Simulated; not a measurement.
**Be3N2 (P6_3/mmc): H_i (antibonding, by N), q = +1**

Aim: the structure, spin and electronic states of H_i (antibonding, by N) in Be3N2 (P6_3/mmc) with charge +1. The model is a cell of 120 host atoms with 1 H put in.

Program: an electronic-structure code. Level of theory: plane-wave PAW DFT, PBEsol; relaxation and single points of a defect supercell at fixed charge in a uniform background. Results are calculated unless marked as measured.

## 1. The structure

The cell holds 121 atoms: 72 Be, 48 N and 1 H. Cell: a = 9.829 Å, b = 9.829 Å, c = 9.710 Å, α = 90.0°, β = 90.0°, γ = 120.0°. It derives from Be3N2 (space group P6_3/mmc). Nearest the centre at fractional (0.500, 0.771, 0.750): H121 at 0.00 Å, N118 at 1.03 Å, Be107 at 1.43 Å, Be48 at 1.43 Å, Be97 at 1.96 Å, Be94 at 1.96 Å, N60 at 2.01 Å, N89 at 2.01 Å. The cell carries charge +1.

Known beforehand: the electronic dielectric constant, (4.54, 4.54, 5.47), and the static one, (11.71, 11.71, 32.82), from a response run on this crystal (DFPT, PBEsol) at that run's own cell.

The cell's shortest repeat is 9.7 Å.

## 2. Relaxing the atoms, PBEsol

Random displacements of about 0.05 Å break the site symmetry at the start, so that the relaxation can reach a distorted minimum if there is one. Forces are taken at one point at (¼, ¼, ¼). The cell holds 1 electron fewer than the neutral one, with a uniform background that keeps it neutral on the whole.

Input file qp1.relax/input.yaml:

```yaml
crystal:
  lattice:
    - [4.25594168, 2.45716908, 0.0]
    - [-4.25594168, 2.45716908, 0.0]
    - [0.0, 0.0, 9.71005664]
  atoms:
    - { symbol: Be, position: [0.0, 0.66666667, 0.07824696] }
    - { symbol: Be, position: [0.33333333, 0.33333333, 0.07824696] }
    - { symbol: Be, position: [0.66666667, 0.0, 0.07824696] }
    - { symbol: Be, position: [0.0, 0.33333333, 0.57824696] }
    - { symbol: Be, position: [0.33333333, 0.0, 0.57824696] }
    - { symbol: Be, position: [0.66666667, 0.66666667, 0.57824696] }
    - { symbol: Be, position: [0.0, 0.33333333, 0.92175304] }
    - { symbol: Be, position: [0.33333333, 0.0, 0.92175304] }
    - { symbol: Be, position: [0.66666667, 0.66666667, 0.92175304] }
    - { symbol: Be, position: [0.0, 0.66666667, 0.42175304] }
    - { symbol: Be, position: [0.33333333, 0.33333333, 0.42175304] }
    - { symbol: Be, position: [0.66666667, 0.0, 0.42175304] }
    - { symbol: Be, position: [0.0, 0.0, 0.25] }
    - { symbol: Be, position: [0.33333333, 0.66666667, 0.25] }
    - { symbol: Be, position: [0.66666667, 0.33333333, 0.25] }
    - { symbol: Be, position: [0.0, 0.0, 0.75] }
    - { symbol: Be, position: [0.33333333, 0.66666667, 0.75] }
    - { symbol: Be, position: [0.66666667, 0.33333333, 0.75] }
    - { symbol: "N", position: [0.0, 0.0, 0.0] }
    - { symbol: "N", position: [0.33333333, 0.66666667, 0.0] }
    - { symbol: "N", position: [0.66666667, 0.33333333, 0.0] }
    - { symbol: "N", position: [0.0, 0.0, 0.5] }
    - { symbol: "N", position: [0.33333333, 0.66666667, 0.5] }
    - { symbol: "N", position: [0.66666667, 0.33333333, 0.5] }
    - { symbol: "N", position: [0.0, 0.66666667, 0.25] }
    - { symbol: "N", position: [0.33333333, 0.33333333, 0.25] }
    - { symbol: "N", position: [0.66666667, 0.0, 0.25] }
    - { symbol: "N", position: [0.0, 0.33333333, 0.75] }
    - { symbol: "N", position: [0.33333333, 0.0, 0.75] }
    - { symbol: "N", position: [0.66666667, 0.66666667, 0.75] }
  supercell: [2, 2, 1]
  defects: [{ interstitial: { symbol: H, position: [0.5, 0.7713, 0.75] } }]
total_charge: 1
basis:
  ecutwfc: 420
  xc_grid: 2
hamiltonian:
  xc: pbesol
kpoints:
  mp_grid: { grid: [1, 1, 1], shift: [0.25, 0.25, 0.25] }
scf:
  occupations: { method: fixed }
  max_iter: 100
output:
  forces: true
  charged_corrections:
    epsilon: [4.54, 4.54, 5.47]
    static_epsilon: [11.71, 11.71, 32.82]
relax:
  f_tol: 0.02
  max_steps: 80
  random_displacement: { amplitude: 0.05, seed: 8480 }
checkpoint:
  write: "../qp1.relax.run"
  compress: false
  write_wavefunctions: true
  write_every: 100000
```

Started as:

```
dft run input.yaml --threads 4 --pin off --max-ram 7536MiB --backend cpu --events-out ev --progress --plain --runs-dir out
```

Numbers of over 12 decimals in the logs are rounded to 6 here.

Output:

```text
[... repeated set-up lines and file paths are left out, and long positions are rounded to six places ...]
Engine: dft, aarch64-unknown-linux-gnu
Pseudopotentials: kind: paw
Pseudopotential: Be, paw, valence charge 2, recommended cutoff 420 eV (normal), Be.paw
Pseudopotential: N, paw, valence charge 5, recommended cutoff 420 eV (normal), N.paw
Pseudopotential: H, paw, valence charge 1, recommended cutoff 420 eV (normal), H.paw
Functional definition: PBEsol
  exchange = pbesol_x
  correlation = pbesol_c
Crystal: 121 atoms, lattice volume = 812.349 Å³
Basis set: ecut = 420 eV, 15933 PW (Γ), exchange–correlation on 144×144×144 points (8 copies of the dense FFT grid, shifted against one another)
Bands: 313, of which v1, the nominal top of the filled ones, is band 192 counted from 1 (191 counted from 0)
Symmetry: 1 space group operations
k-points: 1
Non-local potential: Be, projectors of the file, l = 0: 2, l = 1: 2, l = 2: 1
Non-local potential: N, projectors of the file, l = 0: 2, l = 1: 2, l = 2: 1
Non-local potential: H, projectors of the file, l = 0: 2, l = 1: 1
PAW form: soft (Blöchl's): semilocal exchange-correlation on the pseudo side does not see the compensation charge
PAW frozen core: Be, regenerated for the run's functional, and the local potential with it (the file was generated under x = pbe(κ = 0.804, μ = 0.219515), c = pbe(β = 0.066725))
PAW frozen core: N, regenerated for the run's functional, and the local potential with it (the file was generated under x = pbe(κ = 0.804, μ = 0.219515), c = pbe(β = 0.066725))
PAW one-centre angular grid: Be, 110 points (default); XC on 64 Gauss nodes
PAW one-centre angular grid: N, 110 points (default); XC on 64 Gauss nodes
PAW one-centre angular grid: H, 110 points (default); XC on 64 Gauss nodes
Initial density: superposition of atomic densities (neutral atoms scaled as one to the charged cell's electrons: chi_scale 0, normalization atom), corrected by the library's trained network
Initial wavefunctions: pseudopotential atomic-orbital guess
Functional: x = pbesol(κ = 0.804, μ = 0.123457), c = pbesol(β = 0.046)
SCF iter   1: F=—  HF=-24826.267161 eV  |F-HF|=—  |Δ(HF+E_count)|=         —  Δρ=6.61e-3  dr2=6.12e-1  ethr=1.77e-3  ⟨swp⟩=6.0  Hψ=1311  notcnv=0  defer=117
preconditioner: auto → Resta (q_TF=auto, 2.408 Å⁻¹)  ε∞=3.7  [insulator: Δε(μ)=4.124 eV  Ē_g=15.499 eV  n_scr=198 (ndim 8)  ℏωp=25.5 eV  f_vac=0.000  ε∞_Penn≈3.7]
SCF iter   2: F=—  HF=-24826.114724 eV  |F-HF|=—  |Δ(HF+E_count)|=   1.52e-1  Δρ=2.12e-3  dr2=7.30e-2  ethr=1.60e-4  ⟨swp⟩=4.0  Hψ=518  notcnv=0  defer=119
SCF iter   3: F=—  HF=-24826.091823 eV  |F-HF|=—  |Δ(HF+E_count)|=   2.29e-2  Δρ=9.67e-4  dr2=9.53e-3  ethr=1.90e-5  ⟨swp⟩=4.0  Hψ=399  notcnv=0  defer=119
SCF iter   4: F=—  HF=-24826.088455 eV  |F-HF|=—  |Δ(HF+E_count)|=   3.37e-3  Δρ=2.65e-4  dr2=5.46e-4  ethr=2.48e-6  ⟨swp⟩=2.0  Hψ=512  notcnv=0  defer=119
SCF iter   5: F=—  HF=-24826.088362 eV  |F-HF|=—  |Δ(HF+E_count)|=   9.34e-5  Δρ=1.13e-4  dr2=8.57e-5  ethr=1.42e-7  ⟨swp⟩=2.0  Hψ=465  notcnv=0  defer=119
SCF iter   6: F=-24826.088345 eV  HF=-24826.088344 eV  |F-HF|=3.07e-7  |Δ(HF+E_count)|=   1.73e-5  Δρ=2.43e-5  dr2=2.78e-6  ethr=2.60e-9  ⟨swp⟩=2.0  Hψ=902  notcnv=0
SCF 1 converged in 6 iterations: F = -24826.088345 eV  dr2 = 2.78e-6
  greatest PAW one-centre occupation: 0.804 electrons in one spin orbital (limit 2), on the N atom at site 117 (counted from 0), in its partial waves of l = 0
relax step   1: F+E_penalty+E_count = -24826.08834467 eV  Δ(F+E_penalty+E_count) = +0.000e0 eV  max|allowed force component| = 3.786e0 eV/Å  Δτ_max = 0.0000 Å  (6 SCF iters, dr2 threshold 1.00e-5 eV, accepted)
[... the SCF cycles and remarks between the steps are left out from here to the last step ...]
relax step   2: F+E_penalty+E_count = -24829.21269717 eV  Δ(F+E_penalty+E_count) = -3.124e0 eV  max|allowed force component| = 1.828e0 eV/Å  Δτ_max = 0.0887 Å  (5 SCF iters, dr2 threshold 1.00e-4 eV, accepted)
relax step   3: F+E_penalty+E_count = -24830.45553114 eV  Δ(F+E_penalty+E_count) = -1.243e0 eV  max|allowed force component| = 1.381e0 eV/Å  Δτ_max = 0.2000 Å  (6 SCF iters, dr2 threshold 1.00e-4 eV, accepted)
relax step   4: F+E_penalty+E_count = -24830.59696524 eV  Δ(F+E_penalty+E_count) = -1.414e-1 eV  max|allowed force component| = 1.639e-1 eV/Å  Δτ_max = 0.2000 Å  (5 SCF iters, dr2 threshold 1.00e-4 eV, accepted)
relax step   5: F+E_penalty+E_count = -24830.61374205 eV  Δ(F+E_penalty+E_count) = -1.678e-2 eV  max|allowed force component| = 7.984e-2 eV/Å  Δτ_max = 0.0642 Å  (6 SCF iters, dr2 threshold 1.68e-6 eV, accepted)
SCF iter   1: F=—  HF=-24830.614231 eV  |F-HF|=—  |Δ(HF+E_count)|=         —  Δρ=3.04e-4  dr2=8.66e-4  ethr=1.52e-6  ⟨swp⟩=5.0  Hψ=582  notcnv=0  defer=119
SCF iter   2: F=—  HF=-24830.614012 eV  |F-HF|=—  |Δ(HF+E_count)|=   2.19e-4  Δρ=1.55e-4  dr2=2.01e-4  ethr=2.25e-7  ⟨swp⟩=1.0  Hψ=321  notcnv=0  defer=119
SCF iter   3: F=—  HF=-24830.613922 eV  |F-HF|=—  |Δ(HF+E_count)|=   8.99e-5  Δρ=4.04e-5  dr2=1.22e-5  ethr=5.23e-8  ⟨swp⟩=2.0  Hψ=392  notcnv=0  defer=112
SCF iter   4: F=—  HF=-24830.614562 eV  |F-HF|=—  |Δ(HF+E_count)|=   6.40e-4  Δρ=1.04e-5  dr2=6.99e-7  ethr=3.19e-9  ⟨swp⟩=2.0  Hψ=393  notcnv=0  defer=112
SCF iter   5: F=-24830.614562 eV  HF=-24830.614562 eV  |F-HF|=5.20e-8  |Δ(HF+E_count)|=   1.13e-7  Δρ=3.15e-6  dr2=7.37e-8  ethr=2.60e-11  ⟨swp⟩=4.0  Hψ=830  notcnv=0
SCF 6 converged in 5 iterations: F = -24830.614562 eV  dr2 = 7.37e-8
relax step   6: F+E_penalty+E_count = -24830.61456201 eV  Δ(F+E_penalty+E_count) = -8.200e-4 eV  max|allowed force component| = 8.075e-3 eV/Å  Δτ_max = 0.0096 Å  (5 SCF iters, accepted)
NSCF: frozen V_eff on 1 k-points
the band table was solved once a step of the walk had ended and its energy, with any forces and stress, was formed, with the checks that follow a solve (1669 applications of the Hamiltonian). They found nothing against the state; [...]
SCF converged after 5 iterations
Free energy (F): -24830.614562 eV
Harris-Foulkes:  -24830.614562 eV  (|F-HF|=5.20e-8)
Internal energy: -24830.614562 eV  (E = F + TS)
E sigma→0 (E₀):  -24830.614562 eV
Fermi energy:    7.717079 eV
--- Per-component energies (eV) ---
  E_band       = 670.689720
  E_kinetic    = 7972.079811
  E_local      = -9729.619442  (includes V_loc(G=0)·N_el)
  E_nonlocal   = 2518.553573
  E_hartree    = 3093.226206
  E_xc         = -4336.937815
  E_vxc        = -5235.505806  (∫ρ·V_xc dr)
  E_paw        = -10020.514513  (= ΣΔE_a)
  E_vpaw       = -1041.283960  (= ΣTr[D̂ρ^β])
  E_aug_tail   = 0.003473  (compensation charges beyond the density's cutoff)
  E_ewald      = -14329.440854
  E_core_change = 2.034999  (= ΣΔE_core)
  E_smearing   = -0.000000  (= −TS)
  E_closure    = -0.000000  (closes the sum)
  E_deformation_potential = 18.724375  (in the stress; not in F)
  Σ components = -24830.614562   (vs F -24830.614562, Δ=0.00e0)
--- Forces (eV/Å), atoms counted from 1 ---
  atom   1  Be    -0.00081954    -0.00021524    -0.00153108
  atom   2  Be     0.00018023    -0.00080614    -0.00198854
  [... 33 atoms left out ...]
  atom  36  Be     0.00011162     0.00000438    -0.00135501
  [... 11 atoms left out ...]
  atom  48  Be    -0.00239319    -0.00021581     0.00048349
  [... 11 atoms left out ...]
  atom  60  N      0.00144132    -0.00076821     0.00153655
  [... 15 atoms left out ...]
  atom  76  Be     0.00161215    -0.00130647    -0.00027914
  [... 12 atoms left out ...]
  atom  89  N      0.00003966    -0.00044491     0.00074273
  [... 4 atoms left out ...]
  atom  94  Be    -0.00272279     0.00143457    -0.00145484
  [... 2 atoms left out ...]
  atom  97  Be    -0.00170315     0.00057275     0.00281326
  [... 9 atoms left out ...]
  atom 107  Be    -0.00026547     0.00331789     0.00067323
  [... 10 atoms left out ...]
  atom 118  N      0.00328705    -0.00217540    -0.00101444
  [... 2 atoms left out ...]
  atom 121  H     -0.00807526     0.00286463    -0.00432737
  max |Σ_I F_I| component: 2.15e-5 eV/Å
--- Charged-cell corrections in eV (Makov–Payne, q = +1.000 e, ε = [11.710, 11.710, 32.820]) ---
  F (periodic)     = -24830.614562  (uncorrected; the corrections below are reported, never added to it)
  E_corr1          = +0.124288  (monopole, q²α_M/2ε̄L, of the cell on which ε is isotropic)
  F Makov-Payne    = -24830.490274  (F + E_corr1; no measured alignment; for a localised charge, not one spread in a band: unchecked)
  no potential alignment in this run, which stands beside a crystal: run the host's input off dft write-host-input, and read the two finished runs by dft place-levels (neither reads a slab, a wire or a sheet, whose cell leaves a vacuum)
--- Band table (eV) ---
  k-point 0: bands = ["-8.8749", "-8.0876", "-7.8699", "-7.8413", [... 305 left out ...] "19.5040", "19.5261", "19.5552", "19.5916"]
--- Relaxed structure (6 steps of the walk, 6 accepted, 0 SCFs on fresh bases) ---
  F+E_penalty+E_count = -24830.61456201 eV   max|allowed force component| = 8.075e-3 eV/Å
  atoms:
    - { symbol: Be, position: [-0.004098, 0.328580, 0.080135] }
    - { symbol: Be, position: [0.169047, 0.168107, 0.078252] }
    [... 33 atoms left out ...]
    - { symbol: Be, position: [0.329086, 0.827546, 0.578005] }
    [... 11 atoms left out ...]
    - { symbol: Be, position: [0.317787, 0.659559, 0.784992] }
    [... 11 atoms left out ...]
    - { symbol: N, position: [0.333641, 0.831953, 0.750997] }
    [... 15 atoms left out ...]
    - { symbol: Be, position: [0.499416, 0.001620, 0.737652] }
    [... 12 atoms left out ...]
    - { symbol: N, position: [0.665154, -0.002354, 0.751042] }
    [... 4 atoms left out ...]
    - { symbol: Be, position: [0.499400, 0.668039, 0.565626] }
    [... 2 atoms left out ...]
    - { symbol: Be, position: [0.499327, 0.660586, 0.927685] }
    [... 9 atoms left out ...]
    - { symbol: Be, position: [0.681238, 0.841260, 0.785476] }
    [... 10 atoms left out ...]
    - { symbol: N, position: [0.499359, 0.674688, 0.749231] }
    [... 2 atoms left out ...]
    - { symbol: H, position: [0.500012, 0.779894, 0.724330] }
```

Run time: 81 s. Hardware: 4 threads of Arm Neoverse V1, shared host; peak memory 1.7 GiB; 5.1 min of CPU time.

Step by step:

```
step  energy less that of the first step (eV)  largest force component (eV/Å)
   1                                   0.0000                          3.7860
   2                                  -3.1244                          1.8275
   3                                  -4.3672                          1.3811
   4                                  -4.5086                          0.1639
   5                                  -4.5254                          0.0798
   6                                  -4.5262                          0.0081
```

The atoms that moved most (Å, from the sites as typed, ahead of the random displacement, the mean shift of all atoms taken out):

```csv
atom,dx,dy,dz,length
Be107,0.060,0.113,0.347,0.370
Be48,-0.068,-0.109,0.342,0.365
Be106,0.001,0.000,-0.276,0.276
H121,-0.069,0.045,-0.247,0.260
Be103,-0.005,0.003,-0.124,0.124
Be99,0.099,0.069,0.019,0.122
Be38,-0.011,-0.119,0.018,0.121
Be94,-0.013,0.007,-0.120,0.121
```

The largest force component ends at 0.0081 eV/Å, within the tolerance of 0.02 eV/Å. The energy fell by 4.53 eV, counted from the randomly displaced start.

Neighbours of H121 at the end:

```
 atom  distance (Å)
 N118         1.059
Be107         1.678
 Be48         1.684
 Be94         1.891
  N89         1.952
  N60         1.959
 Be76         2.186
 Be97         2.295
```

[end of part 1 of 2]

[Logs are printed without paths, hosts, clocks, repeated set-up lines and the standing remarks that a program may print on its own settings, such as how far it seeks lower states.]

[Hosts, paths, dates, database ids (printed as entryN), source tags and the programs' standing remarks are cut or masked in the printed files.]

[A defect's name tells the site on which it was built; relaxed atoms can leave that site.]

[For some hosts the program warned that the k-mesh of the response run may be too coarse for force constants and the static dielectric constant; such warnings are not shown here.]
